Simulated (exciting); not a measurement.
# Zr L₃-edge absorption of Li2ZrN2, all-electron BSE

Aim: the Zr L₃ absorption edge of Li2ZrN2 with the electron–hole interaction treated explicitly, and what each term of the kernel does.

Program: exciting sodium. Level of theory: X-ray absorption, core-level Bethe-Salpeter equation, exchange and statically screened direct term, Tamm-Dancoff, all-electron LAPW+lo LDA. Results are calculated unless marked as measured.

Report form: the programs' logs are mostly left out.

## (1) The structure

It takes space group P-3m1 (No. 164, trigonal). The conventional cell has a = 3.278 Å, b = 3.278 Å, c = 5.434 Å, α = 90.00°, β = 90.00°, γ = 120.00°. Nearest to Zr lie 6 N at 2.25 Å. Nearest to N lie 4 Li at 2.08 to 2.14 Å and 3 Zr at 2.25 Å. Nearest to Li lie 4 N at 2.08 to 2.14 Å and 3 Li at 2.28 Å. Farther neighbours and most contacts between anions are not listed.

As a file:

```xyz
5
Lattice="3.2783 0.0000 0.0000 -1.6392 2.8391 0.0000 0.0000 0.0000 5.4338" Properties=species:S:1:pos:R:3 pbc="T T T"
Zr    0.0000    0.0000    0.0000
N     0.0000    1.8927    1.2123
N     1.6392    0.9464    4.2215
Li    0.0000    1.8927    3.3495
Li    1.6392    0.9464    2.0843
```

Differences between curves are given as r.m.s. difference over r.m.s. height.

## (2) Ground state

The species files are the program's own, with muffin-tin radii set in the input.

input.xml

```
<input>
  <title>Li2ZrN2</title>
  <structure speciespath="." autormt="false" epslat="1.0e-5">
    <crystal>
      <basevect>6.1951013807 0.0000000000 0.0000000000</basevect>
      <basevect>-3.0975506904 5.3651151748 0.0000000000</basevect>
      <basevect>0.0000000000 0.0000000000 10.2684147712</basevect>
    </crystal>
    <species speciesfile="Zr.xml" rmt="2.240">
      <atom coord="0.0000000000 0.0000000000 0.0000000000"/>
    </species>
    <species speciesfile="N.xml" rmt="1.880">
      <atom coord="0.3333333333 0.6666666667 0.2231047700"/>
      <atom coord="0.6666666667 0.3333333333 0.7768952300"/>
    </species>
    <species speciesfile="Li.xml" rmt="1.940">
      <atom coord="0.3333333333 0.6666666667 0.6164267200"/>
      <atom coord="0.6666666667 0.3333333333 0.3835732800"/>
    </species>
  </structure>
  <groundstate do="fromscratch" xctype="LDA_PW" ngridk="5 5 3" rgkmax="7" gmaxvr="14" nempty="8" swidth="0.001" maxscl="100" epsengy="1e-5"/>
</input>
```

Launch:

```console
OMP_NUM_THREADS=1 mpirun -n 2 exciting
```

The job ended after 32 s (2 MPI ranks of Arm Neoverse V1, shared host).

The warnings file holds hints only, no warning.

The mesh shows a gap of 1.78 eV. Core levels (Dirac, from the valence top):

```csv
atom,level,energy (eV)
Zr,2s1/2,-2458.6
Zr,2p1/2,-2251.7
Zr,2p3/2,-2166.0
Zr,3s1/2,-396.6
Zr,3p1/2,-319.6
Zr,3p3/2,-305.9
Zr,3d3/2,-169.5
Zr,3d5/2,-167.0
N,1s1/2,-371.4
```

## (3) A richer basis for the empty states

Each species file gets more local orbitals, built from u and its energy derivative at 0.15 Ha and u at 0.9 Ha.

input.xml is that of step 2.

SPECIES.xml, added lines

```
<lo l="L">  <!-- L = 0, 1, 2 -->
  <wf matchingOrder="0" trialEnergy="0.1500" searchE="false"/>
  <wf matchingOrder="1" trialEnergy="0.1500" searchE="false"/>
  <wf matchingOrder="0" trialEnergy="0.9000" searchE="false"/>
</lo>
```

Launch:

```console
OMP_NUM_THREADS=1 mpirun -n 2 exciting
```

Run time: 34 s. Hardware: 2 MPI ranks.

Against the first ground state the total energy moves by -9 meV an atom and the gap by 0.00 eV.

## (4) Screening, kernels and BSE for Zr atom 1

The absorber has 6 N at 2.25 Å (octahedral, site symmetry -3m).

Changes to input.xml since step 3:

```diff
@@ -20,3 +20,19 @@
   </structure>
-  <groundstate do="fromscratch" xctype="LDA_PW" ngridk="5 5 3" rgkmax="7" gmaxvr="14" nempty="8" swidth="0.001" maxscl="100" epsengy="1e-5"/>
+  <groundstate do="skip" xctype="LDA_PW" ngridk="5 5 3" rgkmax="7" gmaxvr="14" nempty="8" swidth="0.001" maxscl="100" epsengy="1e-5"/>
+  <xs xstype="BSE" ngridk="5 5 2" ngridq="5 5 2" vkloff="0.097 0.273 0.493" rgkmax="7" nempty="29" gqmax="3" lmaxapwwf="5" lmaxemat="3" broad="0.02903" tevout="true">
+    <energywindow intv="79.222 80.839" points="439"/>
+    <screening screentype="full" nempty="47"/>
+    <BSE xas="true" xasspecies="1" xasatom="1" xasedge="L3" bsetype="singlet" nstlxas="1 25"/>
+    <qpointset>
+      <qpoint>0 0 0</qpoint>
+    </qpointset>
+    <plan>
+      <doonly task="xsgeneigvec"/>
+      <doonly task="writepmatxs"/>
+      <doonly task="scrgeneigvec"/>
+      <doonly task="scrwritepmat"/>
+      <doonly task="screen"/>
+      <doonly task="scrcoulint"/>
+    </plan>
+  </xs>
 </input>
```

input.xml for the exchange start (cutoff and plan only)

```
  gqmax="2"
  <plan>
    <doonly task="exccoulint"/>
  </plan>
```

input.xml for the last start (plan only)

```
  <plan>
    <doonly task="bse"/>
  </plan>
```

Launch:

```console
OMP_NUM_THREADS=1 mpirun -n 2 exciting
OMP_NUM_THREADS=1 mpirun -n 2 exciting
OMP_NUM_THREADS=2 exciting
```

It took 15 min on 2 MPI ranks.

Wall time by task: xsgeneigvec 7.8 s, writepmatxs 11 s, scrgeneigvec 6.6 s, scrwritepmat 4 s, screen 2.1 min, scrcoulint 5.2 min, exccoulint 5.8 min, bse 1.8 min.

The Zr L₃ spectrum of Zr atom 1 (energy from the Kohn–Sham onset, core level to the lowest empty state found on the meshes used, 2167.72 eV; the shifted mesh sets it, since it comes nearer the band minimum than the ground-state mesh; Im ε scaled to the maximum of the singlet run; cut below the end of the band set):

| E (eV) | isotropic | ε ⊥ c | ε ∥ c |
| --- | --- | --- | --- |
| -7.5 | 0.02 | 0.02 | 0.02 |
| -7.0 | 0.03 | 0.03 | 0.03 |
| -6.5 | 0.03 | 0.03 | 0.03 |
| -6.0 | 0.04 | 0.04 | 0.04 |
| -5.5 | 0.05 | 0.05 | 0.05 |
| -5.0 | 0.06 | 0.06 | 0.06 |
| -4.5 | 0.08 | 0.07 | 0.08 |
| -4.0 | 0.10 | 0.10 | 0.11 |
| -3.5 | 0.14 | 0.14 | 0.15 |
| -3.0 | 0.21 | 0.21 | 0.23 |
| -2.5 | 0.35 | 0.34 | 0.39 |
| -2.0 | 0.63 | 0.60 | 0.70 |
| -1.5 | 0.97 | 0.94 | 1.05 |
| -1.0 | 0.86 | 0.84 | 0.88 |
| -0.5 | 0.60 | 0.61 | 0.58 |
| 0.0 | 0.53 | 0.55 | 0.47 |
| 0.5 | 0.56 | 0.61 | 0.47 |
| 1.0 | 0.66 | 0.72 | 0.54 |
| 1.5 | 0.74 | 0.78 | 0.68 |
| 2.0 | 0.75 | 0.75 | 0.77 |
| 2.5 | 0.58 | 0.56 | 0.63 |
| 3.0 | 0.39 | 0.38 | 0.42 |
| 3.5 | 0.29 | 0.28 | 0.30 |
| 4.0 | 0.22 | 0.22 | 0.22 |
| 4.5 | 0.17 | 0.17 | 0.16 |
| 5.0 | 0.14 | 0.14 | 0.13 |
| 5.5 | 0.12 | 0.12 | 0.11 |
| 6.0 | 0.10 | 0.10 | 0.10 |
| 6.5 | 0.09 | 0.09 | 0.09 |
| 7.0 | 0.09 | 0.09 | 0.08 |
| 7.5 | 0.09 | 0.09 | 0.09 |
| 8.0 | 0.09 | 0.09 | 0.09 |
| 8.5 | 0.10 | 0.10 | 0.09 |
| 9.0 | 0.11 | 0.10 | 0.11 |
| 9.5 | 0.12 | 0.11 | 0.13 |
| 10.0 | 0.13 | 0.11 | 0.16 |
| 10.5 | 0.14 | 0.12 | 0.17 |
| 11.0 | 0.14 | 0.14 | 0.15 |
| 11.5 | 0.13 | 0.13 | 0.13 |
| 12.0 | 0.11 | 0.11 | 0.11 |
| 12.5 | 0.10 | 0.10 | 0.10 |
| 13.0 | 0.10 | 0.09 | 0.10 |
| 13.5 | 0.11 | 0.10 | 0.11 |
| 14.0 | 0.11 | 0.11 | 0.12 |
| 14.5 | 0.11 | 0.12 | 0.10 |
| 15.0 | 0.11 | 0.11 | 0.09 |
| 15.5 | 0.09 | 0.10 | 0.08 |
| 16.0 | 0.08 | 0.08 | 0.07 |
| 16.5 | 0.06 | 0.06 | 0.06 |
| 17.0 | 0.06 | 0.06 | 0.06 |
| 17.5 | 0.06 | 0.06 | 0.06 |
| 18.0 | 0.06 | 0.06 | 0.06 |
| 18.5 | 0.06 | 0.06 | 0.07 |
| 19.0 | 0.07 | 0.07 | 0.07 |
| 19.5 | 0.07 | 0.07 | 0.07 |
| 20.0 | 0.07 | 0.07 | 0.07 |
| 20.5 | 0.07 | 0.08 | 0.07 |
| 21.0 | 0.07 | 0.08 | 0.06 |
| 21.5 | 0.07 | 0.08 | 0.06 |
| 22.0 | 0.07 | 0.08 | 0.05 |

Maxima (height): -1.4 eV (1.00), 1.8 eV (0.77) and 11.0 eV (0.14).

The Hamiltonian has 5000 rows. The lowest groups of eigenvalues and the brightest ones, on the scale above. Core spinors bring spin-forbidden partners, so dark means forbidden by spin or by symmetry, and the shifted mesh splits states that symmetry would keep together:

```csv
energy (eV),states within 10 meV,relative strength
-1.459,2,1.00
-1.448,2,0.38
-1.375,2,0.98
-1.364,2,0.40
-1.342,2,0.79
-1.331,2,0.27
1.205,8,0.30
1.983,8,0.27
```

## (5) Independent particles

Changes to input.xml since step 4:

```diff
@@ -24,3 +24,3 @@
     <screening screentype="full" nempty="47"/>
-    <BSE xas="true" xasspecies="1" xasatom="1" xasedge="L3" bsetype="singlet" nstlxas="1 25"/>
+    <BSE xas="true" xasspecies="1" xasatom="1" xasedge="L3" bsetype="IP" nstlxas="1 25"/>
     <qpointset>
@@ -29,8 +29,3 @@
     <plan>
-      <doonly task="xsgeneigvec"/>
-      <doonly task="writepmatxs"/>
-      <doonly task="scrgeneigvec"/>
-      <doonly task="scrwritepmat"/>
-      <doonly task="screen"/>
-      <doonly task="scrcoulint"/>
+      <doonly task="bse"/>
     </plan>
```

Launch:

```console
OMP_NUM_THREADS=2 exciting
```

Run time: 3 s. Hardware: 2 threads.

Maxima (height): 3.2 eV (0.61), 5.8 eV (0.57), 12.0 eV (0.20) and 15.8 eV (0.18). Against the singlet run the r.m.s. difference is 80 %. Moving the earlier curve by +4.0 eV leaves 31 %. The highest maximum lies at 3.2 eV (0.61), against -1.4 eV (1.00).

## (6) Exchange alone

Changes to input.xml since step 5:

```diff
@@ -24,3 +24,3 @@
     <screening screentype="full" nempty="47"/>
-    <BSE xas="true" xasspecies="1" xasatom="1" xasedge="L3" bsetype="IP" nstlxas="1 25"/>
+    <BSE xas="true" xasspecies="1" xasatom="1" xasedge="L3" bsetype="RPA" nstlxas="1 25"/>
     <qpointset>
```

Launch:

```console
OMP_NUM_THREADS=2 exciting
```

Wall time 1.9 min (2 threads).

Maxima (height): 3.2 eV (0.61), 5.8 eV (0.57), 12.0 eV (0.20) and 15.8 eV (0.18). The spectrum is that of the independent-particle run within 1 %.

## (7) Direct term alone

Changes to input.xml since step 6:

```diff
@@ -24,3 +24,3 @@
     <screening screentype="full" nempty="47"/>
-    <BSE xas="true" xasspecies="1" xasatom="1" xasedge="L3" bsetype="RPA" nstlxas="1 25"/>
+    <BSE xas="true" xasspecies="1" xasatom="1" xasedge="L3" bsetype="triplet" nstlxas="1 25"/>
     <qpointset>
```

Launch:

```console
OMP_NUM_THREADS=2 exciting
```

The job ended after 1.9 min (2 threads).

Maxima (height): -1.4 eV (1.00), 1.8 eV (0.77) and 11.0 eV (0.14). The spectrum is that of the singlet run within 1 %.

## (8) Broadening

Changed against the first singlet run: half width (eV) from 0.79 to 2.37.

Changes to input.xml since step 7:

```diff
@@ -21,6 +21,6 @@
   <groundstate do="skip" xctype="LDA_PW" ngridk="5 5 3" rgkmax="7" gmaxvr="14" nempty="8" swidth="0.001" maxscl="100" epsengy="1e-5"/>
-  <xs xstype="BSE" ngridk="5 5 2" ngridq="5 5 2" vkloff="0.097 0.273 0.493" rgkmax="7" nempty="29" gqmax="3" lmaxapwwf="5" lmaxemat="3" broad="0.02903" tevout="true">
+  <xs xstype="BSE" ngridk="5 5 2" ngridq="5 5 2" vkloff="0.097 0.273 0.493" rgkmax="7" nempty="29" gqmax="3" lmaxapwwf="5" lmaxemat="3" broad="0.08710" tevout="true">
     <energywindow intv="79.222 80.839" points="439"/>
     <screening screentype="full" nempty="47"/>
-    <BSE xas="true" xasspecies="1" xasatom="1" xasedge="L3" bsetype="triplet" nstlxas="1 25"/>
+    <BSE xas="true" xasspecies="1" xasatom="1" xasedge="L3" bsetype="singlet" nstlxas="1 25"/>
     <qpointset>
```

Launch:

```console
OMP_NUM_THREADS=2 exciting
```

Wall time 1.9 min (2 threads).

The spectrum differs from the singlet run by 38 % r.m.s. The highest maximum lies at -0.5 eV (0.48), against -1.4 eV (1.00). Only the width of each line changes; the area stays. A table step wider than the lines misses their tops.

```
E (eV)  first run  this run
 -11.0       0.01      0.03
 -10.0       0.01      0.04
  -9.0       0.02      0.05
  -8.0       0.02      0.06
  -7.0       0.03      0.08
  -6.0       0.04      0.10
  -5.0       0.06      0.14
  -4.0       0.10      0.20
  -3.0       0.21      0.29
  -2.0       0.63      0.41
  -1.0       0.86      0.47
   0.0       0.53      0.48
   1.0       0.66      0.47
   2.0       0.75      0.44
   3.0       0.39      0.36
   4.0       0.22      0.27
   5.0       0.14      0.21
   6.0       0.10      0.17
   7.0       0.09      0.14
   8.0       0.09      0.13
   9.0       0.11      0.13
  10.0       0.13      0.13
  11.0       0.14      0.12
  12.0       0.11      0.12
  13.0       0.10      0.11
  14.0       0.11      0.10
  15.0       0.11      0.10
  16.0       0.08      0.09
  17.0       0.06      0.08
  18.0       0.06      0.07
  19.0       0.07      0.07
  20.0       0.07      0.07
  21.0       0.07      0.07
  22.0       0.07      0.06
```

## (9) Local-field cutoff

Changed against the first singlet run: cutoff of the screened term (bohr⁻¹) from 3 to 4.

Changes to input.xml since step 8:

```diff
@@ -21,3 +21,3 @@
   <groundstate do="skip" xctype="LDA_PW" ngridk="5 5 3" rgkmax="7" gmaxvr="14" nempty="8" swidth="0.001" maxscl="100" epsengy="1e-5"/>
-  <xs xstype="BSE" ngridk="5 5 2" ngridq="5 5 2" vkloff="0.097 0.273 0.493" rgkmax="7" nempty="29" gqmax="3" lmaxapwwf="5" lmaxemat="3" broad="0.08710" tevout="true">
+  <xs xstype="BSE" ngridk="5 5 2" ngridq="5 5 2" vkloff="0.097 0.273 0.493" rgkmax="7" nempty="29" gqmax="4" lmaxapwwf="5" lmaxemat="3" broad="0.02903" tevout="true">
     <energywindow intv="79.222 80.839" points="439"/>
@@ -29,3 +29,5 @@
     <plan>
-      <doonly task="bse"/>
+      <doonly task="xsgeneigvec"/>
+      <doonly task="screen"/>
+      <doonly task="scrcoulint"/>
     </plan>
```

input.xml for the exchange start (cutoff and plan only)

```
  gqmax="2"
  <plan>
    <doonly task="exccoulint"/>
  </plan>
```

input.xml for the last start (plan only)

```
  <plan>
    <doonly task="bse"/>
  </plan>
```

Launch:

```console
OMP_NUM_THREADS=1 mpirun -n 2 exciting
OMP_NUM_THREADS=1 mpirun -n 2 exciting
OMP_NUM_THREADS=2 exciting
```

Elapsed: 24 min, on 2 MPI ranks.

Against the singlet run the r.m.s. difference is 5 %. The first bright state moves from -1.46 to -1.40 eV. The kernels miss the short-range part of the Coulomb interaction, its components above their cutoff.

```csv
E (eV),first run,this run
-7.0,0.03,0.03
-6.0,0.04,0.04
-5.0,0.06,0.06
-4.0,0.10,0.10
-3.0,0.21,0.20
-2.0,0.63,0.58
-1.0,0.86,0.87
0.0,0.53,0.52
1.0,0.66,0.62
2.0,0.75,0.76
3.0,0.39,0.43
4.0,0.22,0.24
5.0,0.14,0.15
6.0,0.10,0.11
7.0,0.09,0.09
8.0,0.09,0.10
9.0,0.11,0.11
10.0,0.13,0.13
11.0,0.14,0.14
12.0,0.11,0.11
13.0,0.10,0.10
14.0,0.11,0.12
15.0,0.11,0.11
16.0,0.08,0.08
17.0,0.06,0.06
18.0,0.06,0.06
19.0,0.07,0.07
20.0,0.07,0.07
21.0,0.07,0.07
22.0,0.07,0.08
```

## (10) Another input

In this try the input is made faulty on purpose, to show what that does.

Changes to input.xml since step 9:

```diff
@@ -21,3 +21,3 @@
   <groundstate do="skip" xctype="LDA_PW" ngridk="5 5 3" rgkmax="7" gmaxvr="14" nempty="8" swidth="0.001" maxscl="100" epsengy="1e-5"/>
-  <xs xstype="BSE" ngridk="5 5 2" ngridq="5 5 2" vkloff="0.097 0.273 0.493" rgkmax="7" nempty="29" gqmax="4" lmaxapwwf="5" lmaxemat="3" broad="0.02903" tevout="true">
+  <xs xstype="BSE" ngridk="3 3 1" ngridq="3 3 1" vkloff="0 0 0" rgkmax="7" nempty="29" gqmax="3" lmaxapwwf="5" lmaxemat="3" broad="0.02903" tevout="true">
     <energywindow intv="79.222 80.839" points="439"/>
@@ -30,2 +30,5 @@
       <doonly task="xsgeneigvec"/>
+      <doonly task="writepmatxs"/>
+      <doonly task="scrgeneigvec"/>
+      <doonly task="scrwritepmat"/>
       <doonly task="screen"/>
```

input.xml for the exchange start (cutoff and plan only)

```
  gqmax="2"
  <plan>
    <doonly task="exccoulint"/>
  </plan>
```

input.xml for the last start (plan only)

```
  <plan>
    <doonly task="bse"/>
  </plan>
```

Elapsed: 2 min, on 2 MPI ranks.

The input has a fault: a coarse mesh through the zone centre samples only symmetric points. In all it changes the k mesh from 5×5×2 to 3×3×1 and mesh offset from shifted to 0 0 0. The spectrum differs from the singlet run by 10 % r.m.s. The first bright state moves from -1.46 to -1.56 eV. The lowest bare transition of this run lies at 0.35 eV, against 0.00. A coarse mesh samples few band energies, and it inflates the long-range part of the attraction. Symmetric points repeat the same band energies.

```
E (eV)  first run  this run
  -7.0       0.03      0.03
  -6.0       0.04      0.04
  -5.0       0.06      0.06
  -4.0       0.10      0.11
  -3.0       0.21      0.23
  -2.0       0.63      0.70
  -1.0       0.86      0.80
   0.0       0.53      0.54
   1.0       0.66      0.65
   2.0       0.75      0.72
   3.0       0.39      0.46
   4.0       0.22      0.21
   5.0       0.14      0.12
   6.0       0.10      0.08
   7.0       0.09      0.07
   8.0       0.09      0.09
   9.0       0.11      0.12
  10.0       0.13      0.16
  11.0       0.14      0.13
  12.0       0.11      0.12
  13.0       0.10      0.10
  14.0       0.11      0.08
  15.0       0.11      0.10
  16.0       0.08      0.07
  17.0       0.06      0.05
  18.0       0.06      0.05
  19.0       0.07      0.06
  20.0       0.07      0.04
  21.0       0.07      0.04
  22.0       0.07      0.09
```

## (11) From independent particles to the full kernel

```csv
level,curve passes 0.15 (eV),highest maximum (eV),its height
IP,-0.3,3.2,0.61
RPA,-0.3,3.2,0.61
direct only,-3.4,-1.4,1.00
singlet,-3.4,-1.4,1.00
```

```
E (eV)    IP   RPA  direct only  singlet
  -7.0  0.01  0.01         0.03     0.03
  -6.0  0.01  0.01         0.04     0.04
  -5.0  0.02  0.02         0.06     0.06
  -4.0  0.02  0.02         0.10     0.10
  -3.0  0.03  0.03         0.21     0.21
  -2.0  0.05  0.05         0.64     0.63
  -1.0  0.09  0.09         0.86     0.86
   0.0  0.20  0.20         0.53     0.53
   1.0  0.37  0.37         0.66     0.66
   2.0  0.49  0.48         0.75     0.75
   3.0  0.60  0.60         0.39     0.39
   4.0  0.50  0.50         0.22     0.22
   5.0  0.51  0.51         0.14     0.14
   6.0  0.55  0.55         0.10     0.10
   7.0  0.34  0.35         0.09     0.09
   8.0  0.23  0.23         0.09     0.09
   9.0  0.19  0.19         0.11     0.11
  10.0  0.18  0.18         0.13     0.13
  11.0  0.17  0.17         0.14     0.14
  12.0  0.20  0.20         0.11     0.11
  13.0  0.17  0.17         0.10     0.10
  14.0  0.14  0.14         0.11     0.11
  15.0  0.16  0.16         0.11     0.11
  16.0  0.17  0.17         0.08     0.08
  17.0  0.12  0.12         0.06     0.06
  18.0  0.09  0.09         0.06     0.06
  19.0  0.09  0.09         0.07     0.07
  20.0  0.10  0.10         0.07     0.07
  21.0  0.11  0.11         0.07     0.07
  22.0  0.12  0.12         0.07     0.07
```

## (12) Results

* absorber and edge: Zr L₃, atom 1
* surroundings: 6 N at 2.25 Å (octahedral, site symmetry -3m)
* first bright state: -1.46 eV from the Kohn–Sham onset, on this mesh
* highest maximum: -1.4 eV
* cost of the BSE run: 15 min on 2 MPI ranks of Arm Neoverse V1, shared host; the last task ran on as many threads

**Reading.** Is a core exciton bound? Yes on this mesh: the first bright state (over 5 % of the brightest) lies at -1.46 eV from the Kohn–Sham onset. Changing the half width (eV) from 0.79 to 2.37 alters the spectrum by 38 % r.m.s. Changing the cutoff of the screened term (bohr⁻¹) from 3 to 4 alters the spectrum by 5 % r.m.s. Exchange alone changes the independent-particle spectrum by 0.1 % r.m.s. Leaving exchange out of the full kernel changes the spectrum by 0.1 % r.m.s. With 50 k points the binding energies are rough, and fine structure above the first lines is partly noise of the mesh. Exchange and the short-range direct term aren't converged in the kernel cutoff. The zero comes from the shifted mesh, which comes near the band minimum without meeting it. The conduction states carry no spin here, so the exchange coupling to the spinor core hole is only partly held. This core level is treated alone, with no coupling to its spin–orbit partner. The Kohn–Sham onset, 2168 eV, is no photon energy (tabulated edge of the element: 2223 eV): the scale needs a rigid shift. No quasiparticle correction widens the gap or stretches the bands. Vibrations and energy-dependent lifetimes are left out. The structure is a Materials Project entry, computed there, and may be a hypothetical form.

[Logs are printed without paths, hosts, clocks, repeated set-up lines and the standing remarks that a program may print on its own settings, such as how far it seeks lower states.]

[Hosts, paths, dates, database ids (printed as entryN), source tags and the programs' standing remarks are cut or masked in the printed files.]
